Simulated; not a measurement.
# NaGdS2: parallel and opposed starts

Wanted: the moments of NaGdS2 and the energy of each order that was tried.

Program: an electronic-structure code. Level of theory: PBEsol with U = 6 eV on Gd f; plane-wave spin-polarised DFT, collinear, default PAW files, self-consistent single point. Results are calculated unless marked as measured.

In doubt: couplings from runs with rigid moments are approximate, which bears on exchange couplings and what follows from them.

## Step 1: The starting structure

The structure is trigonal, space group R-3m (No. 166). Conventional cell: a = 4.014 Å, b = 4.014 Å, c = 19.878 Å, α = 90.00°, β = 90.00°, γ = 120.00°. Nearest to Na lie 6 S at 2.93 Å. Nearest to Gd lie 6 S at 2.77 Å. Nearest to S lie 3 Gd at 2.77 Å and 3 Na at 2.93 Å. Farther neighbours and most contacts between anions are not listed.

Structure file:

```cif
data_structure
_symmetry_space_group_name_H-M 'P 1'
_symmetry_Int_Tables_number 1
_cell_length_a 7.0195
_cell_length_b 7.0195
_cell_length_c 7.0195
_cell_angle_alpha 33.225
_cell_angle_beta 33.225
_cell_angle_gamma 33.225
_cell_volume 92.45
loop_
_atom_site_label
_atom_site_type_symbol
_atom_site_fract_x
_atom_site_fract_y
_atom_site_fract_z
_atom_site_occupancy
Na1 Na 0.00000 0.00000 0.00000 1
Gd2 Gd 0.50000 0.50000 0.50000 1
S3 S 0.24332 0.24332 0.24332 1
S4 S 0.75668 0.75668 0.75668 1
```

## Step 2: Start 1: ferro +

A self-consistent run from these starting moments shows which magnetic state they lead to.

All moments start parallel, the simplest order.

Contents of input.yaml:

```yaml
crystal:
  lattice:
    - [2.0069, 1.1586842552, 6.626]
    - [-2.0069, 1.1586842552, 6.626]
    - [0.0, -2.3173685105, 6.626]
  atoms:
    - { symbol: Na, position: [0.0, 0.0, 0.0] }
    - { symbol: Gd, position: [0.5, 0.5, 0.5], spin: 7.0 }
    - { symbol: S, position: [0.24332, 0.24332, 0.24332] }
    - { symbol: S, position: [0.75668, 0.75668, 0.75668] }
magnetization:
  spin_polarized: true
kpoints:
  mp_grid: { grid: [8, 8, 8] }
hamiltonian:
  xc: pbesol
  hubbard:
    sites: [{ species: Gd, l: f, u_eff: 6.0 }]
    projectors: ortho-atomic
scf:
  occupations: { method: fermi_dirac, width: 0.05 }
  lower_state_search: "off"
checkpoint:
  write: ground.run
  compress: false
  write_wavefunctions: false
  write_every: 100000
```

Started as:

```console
> dft run input.yaml --threads 4 --pin off --max-ram 8192MiB --backend cpu --events-out ev --progress --plain --runs-dir out
```

Numbers of over 12 decimals in the logs are rounded to 6 here.

The log of the run:

```text
basis.fft_grid_basis auto: the FFT boxes are laid along the combinations [[1, 0, -1], [0, 1, -1], [0, 0, 1]] of the cell's own vectors, 4.014, 4.014 and 7.020 Å long. The dense box has 27×27×48 points. Along the cell's own vectors, as sized, it would have 48×48×48, 3.16 times as many. Of the 12 symmetry operations that the crystal satisfies within crystal.symmetry.tolerance (time reversal apart; of a slab, those that [...]
Engine: dft, aarch64-unknown-linux-gnu
Pseudopotentials: kind: paw
Pseudopotential: Na, paw, valence charge 9, recommended cutoff 420 eV (normal), Na.paw
Pseudopotential: Gd, paw, valence charge 18, recommended cutoff 420 eV (normal), Gd.paw
Pseudopotential: S, paw, valence charge 6, recommended cutoff 420 eV (normal), S.paw
Functional definition: PBEsol
  exchange = pbesol_x
  correlation = pbesol_c
Crystal: 4 atoms, lattice volume = 92.447 Å³
Basis set: ecut = 420 eV, 1799 PW (Γ), FFT grids on a1−a3, a2−a3, a3
Bands: 28, of which v1, the nominal top of the filled ones, is band 20 counted from 1 (19 counted from 0)
Symmetry: 12 space group operations
Space group: R-3m (ITA 166), of the structure as read, at distance tolerance 4.5e-5 Å
Magnetic group: BNS 166.97 (UNI 1327), of the structure as read, at distance tolerance 4.5e-5 Å
k-points: 65 of 512
Non-local potential: Na, projectors of the file, l = 0: 3, l = 1: 2, l = 2: 1
Non-local potential: Gd, projectors of the file, l = 0: 3, l = 1: 2, l = 2: 2, l = 3: 3
Non-local potential: S, projectors of the file, l = 0: 2, l = 1: 2, l = 2: 2
PAW form: soft (Blöchl's): semilocal exchange-correlation on the pseudo side does not see the compensation charge
PAW frozen core: Na, regenerated for the run's functional, and the local potential with it (the file was generated under x = pbe(κ = 0.804, μ = 0.219515), c = pbe(β = 0.066725))
PAW frozen core: Gd, regenerated for the run's functional, and the local potential with it (the file was generated under x = pbe(κ = 0.804, μ = 0.219515), c = pbe(β = 0.066725))
PAW frozen core: S, regenerated for the run's functional, and the local potential with it (the file was generated under x = pbe(κ = 0.804, μ = 0.219515), c = pbe(β = 0.066725))
PAW one-centre angular grid: Na, 110 points (default); XC on 64 Gauss nodes
PAW one-centre angular grid: Gd, 590 points (default); XC on 64 Gauss nodes
PAW one-centre angular grid: S, 110 points (default); XC on 64 Gauss nodes
Initial density: superposition of atomic densities (chi_scale 0.1, normalization cell, long waves kept (reshape's long-wave potential 0.01 eV rms))
Starting moments: Σ|m| = 7 μB on 1 of 4 sites
Initial wavefunctions: pseudopotential atomic-orbital guess
Functional: x = pbesol(κ = 0.804, μ = 0.123457), c = pbesol(β = 0.046)
SCF iter   1: F=—  HF=-12477.858604 eV  |F-HF|=—  |Δ(HF+E_count)|=         —  Δρ=1.70e-1 (↑1.54e-1 ↓1.70e-1)  dr2=1.29e0  dr2_m=2.20e1  M=7.000 μB ∫|m|=7.517 μB  β_m=1.00  ethr=3.10e-3  ⟨swp⟩=6.0  Hψ=15560  notcnv=0
preconditioner: auto → Resta (q_TF=auto, 2.363 Å⁻¹)  ε∞=4.8  [insulator: Δε(μ)=1.386 eV  Ē_g=10.110 eV  σ=0.050 eV  W_gap=1.00  n_scr=22 (ndim 8)  ℏωp=19.7 eV  f_vac=0.000  D(μ)=0.00/eV (n_scr^D=0)  ε∞_Penn≈4.8]
spin=Collinear: Resta preconditioning applied to the charge; magnetization (m = ρ↑ − ρ↓) channel mixes plain (no charge-response kernel on spin).
SCF iter   2: F=—  HF=-12473.993510 eV  |F-HF|=—  |Δ(HF+E_count)|=    3.87e0  Δρ=1.99e-2 (↑1.35e-2 ↓1.99e-2)  dr2=5.68e-1  dr2_m=1.10e-1  M=7.000 μB ∫|m|=7.312 μB  β_m=1.00  ethr=3.10e-3  ⟨swp⟩=2.0  Hψ=7931  notcnv=0  defer=259
SCF iter   3: F=—  HF=-12477.281779 eV  |F-HF|=—  |Δ(HF+E_count)|=    3.29e0  Δρ=3.77e-3 (↑3.77e-3 ↓3.19e-3)  dr2=4.79e-2  dr2_m=5.38e-4  M=7.000 μB ∫|m|=7.232 μB  β_m=0.30  ethr=1.46e-3  ⟨swp⟩=2.6  Hψ=6782  notcnv=0  defer=259
SCF iter   4: F=—  HF=-12479.154864 eV  |F-HF|=—  |Δ(HF+E_count)|=    1.87e0  Δρ=2.47e-3 (↑2.47e-3 ↓2.00e-3)  dr2=1.10e-2  dr2_m=2.00e-3  M=7.000 μB ∫|m|=7.225 μB  β_m=0.30  ethr=1.23e-4  ⟨swp⟩=3.0  Hψ=7969  notcnv=0  defer=259
SCF iter   5: F=—  HF=-12480.022560 eV  |F-HF|=—  |Δ(HF+E_count)|=   8.68e-1  Δρ=1.91e-3 (↑1.91e-3 ↓1.70e-3)  dr2=1.06e-3  dr2_m=2.37e-3  M=7.000 μB ∫|m|=7.218 μB  β_m=0.30  ethr=2.83e-5  ⟨swp⟩=2.6  Hψ=7178  notcnv=0  defer=246
SCF iter   6: F=—  HF=-12480.429697 eV  |F-HF|=—  |Δ(HF+E_count)|=   4.07e-1  Δρ=1.91e-3 (↑1.17e-3 ↓1.91e-3)  dr2=7.80e-4  dr2_m=1.80e-3  M=7.000 μB ∫|m|=7.211 μB  β_m=0.30  ethr=2.72e-6  ⟨swp⟩=2.0  Hψ=6586  notcnv=0  defer=239
Mixer restart at iter 6: flushing history
spin-set hold released at iteration 6 (site moments contracting): the magnetisation degrees of freedom join the quasi-Newton model from the next iteration; the mixer history was flushed
SCF iter   7: F=—  HF=-12480.629089 eV  |F-HF|=—  |Δ(HF+E_count)|=   1.99e-1  Δρ=1.70e-3 (↑1.15e-3 ↓1.70e-3)  dr2=3.92e-4  dr2_m=1.61e-3  M=7.000 μB ∫|m|=7.207 μB  β_m=0.64  ethr=2.00e-6  ⟨swp⟩=2.3  Hψ=6478  notcnv=0  defer=239
SCF iter   8: F=—  HF=-12480.827328 eV  |F-HF|=—  |Δ(HF+E_count)|=   1.98e-1  Δρ=6.29e-4 (↑6.29e-4 ↓4.43e-4)  dr2=3.81e-5  dr2_m=2.42e-4  M=7.000 μB ∫|m|=7.197 μB  β_m=0.82  ethr=1.01e-6  ⟨swp⟩=3.2  Hψ=8220  notcnv=0  defer=228
SCF iter   9: F=—  HF=-12480.827471 eV  |F-HF|=—  |Δ(HF+E_count)|=   1.43e-4  Δρ=1.22e-4 (↑1.22e-4 ↓1.20e-4)  dr2=3.00e-6  dr2_m=1.19e-5  M=7.000 μB ∫|m|=7.197 μB  β_m=0.91  ethr=9.76e-8  ⟨swp⟩=2.2  Hψ=6247  notcnv=0  defer=200
SCF iter  10: F=—  HF=-12480.827485 eV  |F-HF|=—  |Δ(HF+E_count)|=   1.42e-5  Δρ=5.63e-5 (↑5.63e-5 ↓2.15e-5)  dr2=5.49e-6  dr2_m=2.91e-7  M=7.000 μB ∫|m|=7.197 μB  β_m=0.69  ethr=7.68e-9  ⟨swp⟩=2.1  Hψ=5959  notcnv=0  defer=200
SCF iter  11: F=—  HF=-12480.827480 eV  |F-HF|=—  |Δ(HF+E_count)|=   5.76e-6  Δρ=8.62e-6 (↑6.66e-6 ↓8.62e-6)  dr2=3.02e-7  dr2_m=6.86e-9  M=7.000 μB ∫|m|=7.197 μB  β_m=0.84  ethr=7.68e-9  ⟨swp⟩=2.0  Hψ=5845  notcnv=0  defer=200
SCF iter  12: F=-12480.827480 eV  HF=-12480.827480 eV  |F-HF|=8.56e-9  |Δ(HF+E_count)|=   2.81e-7  Δρ=2.32e-6 (↑1.97e-6 ↓2.32e-6)  dr2=2.34e-8  dr2_m=2.02e-10  M=7.000 μB ∫|m|=7.197 μB  ethr=2.56e-10  ⟨swp⟩=2.5  Hψ=7262  notcnv=0
SCF 1 converged in 12 iterations: F = -12480.827480 eV  dr2 = 2.34e-8
  greatest PAW one-centre occupation: 0.999 electrons in one spin orbital (limit 2), on the Na atom at site 0 (counted from 0), in its partial waves of l = 0
SCF converged after 12 iterations
Magnetization: 7.0000 μB (23.0000 up, 16.0000 down)
Absolute magnetization: 7.1969 μB (∫|ρ↑−ρ↓|, with the PAW one-centre terms)
Spin contamination: 0.0111 ħ² per cell (⟨S²⟩ above its minimum at these occupations)
Per-site moments (μB) at R_I (Å): [(-0.00273879, 1.207698), (6.981391, 1.144039), (-0.039480, 1.144039), (-0.039480, 1.144039)]
Free energy (F): -12480.827480 eV
Harris-Foulkes:  -12480.827480 eV  (|F-HF|=8.56e-9)
Internal energy: -12480.827480 eV  (E = F + TS)
E sigma→0 (E₀):  -12480.827480 eV
Fermi energy:    7.412579 eV
--- Per-component energies (eV) ---
  E_band       = -301.005814
  E_kinetic    = 740.300495
  E_local      = -4005.383086  (includes V_loc(G=0)·N_el)
  E_nonlocal   = 460.934587
  E_hartree    = 1578.382203
  E_xc         = -464.864434
  E_vxc        = -480.083208  (∫ρ·V_xc dr)
  E_hubbard    = 0.153750  (on-site DFT+U / exact-exchange correction)
  E_vhub       = -20.804825  (the Hubbard potential's part of the band-sum identity)
  E_paw        = -7767.066316  (= ΣΔE_a)
  E_vpaw       = -152.729155  (= ΣTr[D̂ρ^β])
  E_aug_tail   = -0.000017  (compensation charges beyond the density's cutoff)
  E_ewald      = -3024.124424
  E_core_change = 0.839763  (= ΣΔE_core)
  E_smearing   = -0.000000  (= −TS)
  E_closure    = -0.000000  (closes the sum)
  Σ components = -12480.827480   (vs F -12480.827480, Δ=0.00e0)
Occupation matrices written to <dir>
```

The job ended after 6.5 s (4 threads of Arm Neoverse V1, shared host; peak memory 0.6 GiB).

Reading the cycles: dr2 is the Hartree energy of the density residual (eV), the measure of convergence; HF is the Harris–Foulkes estimate of the energy, which meets the free energy F at convergence.

Site moment by atom:

```csv
atom,site moment (μB)
Na1,0.00
Gd2,6.98
S3,-0.04
S4,-0.04
```

The run ends ferromagnetic, with moments up to 6.98 μB.

## Step 3: Order 2, typed as antiferro q=(0,0,1/2) +−

Wavevectors q are in fractions of the reciprocal vectors of the first cell as typed.

Now an order with opposed moments, at the same cutoff and smearing.

The cell is doubled to 8 atoms to hold this order.

input.yaml, the sections that differ from step 2:

```yaml
crystal:
  lattice:
    - [2.0069, 1.1586842552, 6.626]
    - [-2.0069, 1.1586842552, 6.626]
    - [0.0, -4.634737021, 13.252]
  atoms:
    - { symbol: Na, position: [0.0, 0.0, 0.0] }
    - { symbol: Na, position: [0.0, 0.0, 0.5] }
    - { symbol: Gd, position: [0.5, 0.5, 0.25], spin: 7.0 }
    - { symbol: Gd, position: [0.5, 0.5, 0.75], spin: -7.0 }
    - { symbol: S, position: [0.24332, 0.24332, 0.12166] }
    - { symbol: S, position: [0.24332, 0.24332, 0.62166] }
    - { symbol: S, position: [0.75668, 0.75668, 0.37834] }
    - { symbol: S, position: [0.75668, 0.75668, 0.87834] }
kpoints:
  mp_grid: { grid: [8, 8, 4] }
# magnetization, hamiltonian, scf, checkpoint: as in step 2
```

The log of the run:

```text
[...]
Crystal: 8 atoms, lattice volume = 184.894 Å³
Basis set: ecut = 420 eV, 3609 PW (Γ)
Bands: 56, of which v1, the nominal top of the filled ones, is band 39 counted from 1 (38 counted from 0)
Symmetry: 4 space group operations
[...]
k-points: 78 of 256
[...]
Starting moments: Σ|m| = 14 μB on 2 of 8 sites
Starting magnetic order: antiferromagnet; a translation exchanges its spin sublattices: spin-degenerate at every k-point
[...]
SCF iter   1: F=—  HF=-24955.879468 eV  |F-HF|=—  |Δ(HF+E_count)|=         —  Δρ=1.62e-1 (↑1.62e-1 ↓1.62e-1)  dr2=2.63e0  dr2_m=4.41e1  M=0.000 μB ∫|m|=14.850 μB  β_m=1.00  ethr=3.10e-3  ⟨swp⟩=6.2  Hψ=18140  notcnv=0  defer=10
[...]
SCF iter  17: F=-24961.655870 eV  HF=-24961.655870 eV  |F-HF|=7.89e-10  |Δ(HF+E_count)|=   4.31e-8  Δρ=3.29e-7 (↑3.29e-7 ↓3.29e-7)  dr2=7.29e-10  dr2_m=9.52e-11  M=0.000 μB ∫|m|=14.309 μB  ethr=5.82e-11  ⟨swp⟩=3.0  Hψ=8350  notcnv=0
SCF 1 converged in 17 iterations: F = -24961.655870 eV  dr2 = 7.29e-10
[...]
SCF converged after 17 iterations
Magnetization: 0.0000 μB (39.0000 up, 39.0000 down)
Absolute magnetization: 14.3094 μB (∫|ρ↑−ρ↓|, with the PAW one-centre terms)
[...]
Per-site moments (μB) at R_I (Å): [(-9.736591087676899e-17, 1.207698), (8.658520002432537e-17, 1.207698), (6.982261, 1.144039), (-6.982261, 1.144039), (-0.012805, 1.144039), (0.012805, 1.144039), (-0.012805, 1.144039), (0.012805, 1.144039)]
Free energy (F): -24961.655870 eV
[...]
Internal energy: -24961.655870 eV  (E = F + TS)
E sigma→0 (E₀):  -24961.655870 eV
Fermi energy:    7.460240 eV
[...]
Occupation matrices written to <dir>
```

Elapsed: 24 s, on 4 threads; peak memory 1.6 GiB; 95 s of CPU time.

Site moment by atom:

```csv
atom,site moment (μB)
Na1,0.00
Na2,0.00
Gd3,6.98
Gd4,-6.98
S5,-0.01
S6,0.01
S7,-0.01
S8,0.01
```

The run ends antiferromagnetic, with moments up to 6.98 μB, 0.114 meV an atom below the first run in free energy.

## Step 4: Energies of the orders

Lowest of the starts tried; no proof of the ground state. Ranking, by row:

```csv
typed order,final state,order kept,energy over the lowest (meV an atom),energy (meV a magnetic atom),largest moment (μB),net moment (μB a cell),atoms
"antiferro q=(0,0,1/2) +-",antiferromagnetic,yes,0,0,6.982,0,8
ferro +,ferromagnetic,yes,0.114,0.455,6.981,7,4
```

## Step 5: Outcome

| Item | Value |
| --- | --- |
| lowest state found | antiferromagnetic (typed antiferro q=(0,0,1/2) +−) |
| largest site moment in that state | 6.98 μB |
| net moment a cell in that state | 0 μB |
| next state | ferromagnetic, 0.455 meV a magnetic atom higher |

What this shows: Of the runs that finished, the antiferromagnetic state from the start «antiferro q=(0,0,1/2) +−» lies lowest, with moments up to 6.98 μB, 0.45 meV a magnetic atom below the next, a ferromagnetic state. The two lowest states lie so close that the mesh, the functional or spin–orbit coupling could swap them. The moments on Gd change by no more than 1 % between the orders, so they keep their size. A coupling run on the lowest state with moments reads a negative rotation (-0.14 meV a cell at q = (0.12, -0.12, 0.00) of its cell, a point of a coarse mesh), so another order, collinear or not, may lie lower; for orders in the ranking the self-consistent energies outweigh this reading.

Caveats: Only the starts of this study were tried; further patterns, canted and longer-period orders are not in the ranking. The cell is a database entry; whether it is the phase that this substance takes at low temperature was not checked, so the results belong to this structure alone. The program's own search for lower states was off in the run that this rests on. The 4f shell is half filled, so it carries no orbital moment to first order.

[Logs and program files are shortened in this print: banners, set-up blocks, solver, clock and traceback lines can be left out without a mark of their own.]

[Logs are printed without paths, hosts, clocks, repeated set-up lines and the standing remarks that a program may print on its own settings, such as how far it seeks lower states.]

[Hosts, paths, dates, database ids (printed as entryN), source tags and the programs' standing remarks are cut or masked in the printed files.]

[Where a cell is said to come from a database of computed structures, the database is the Materials Project.]
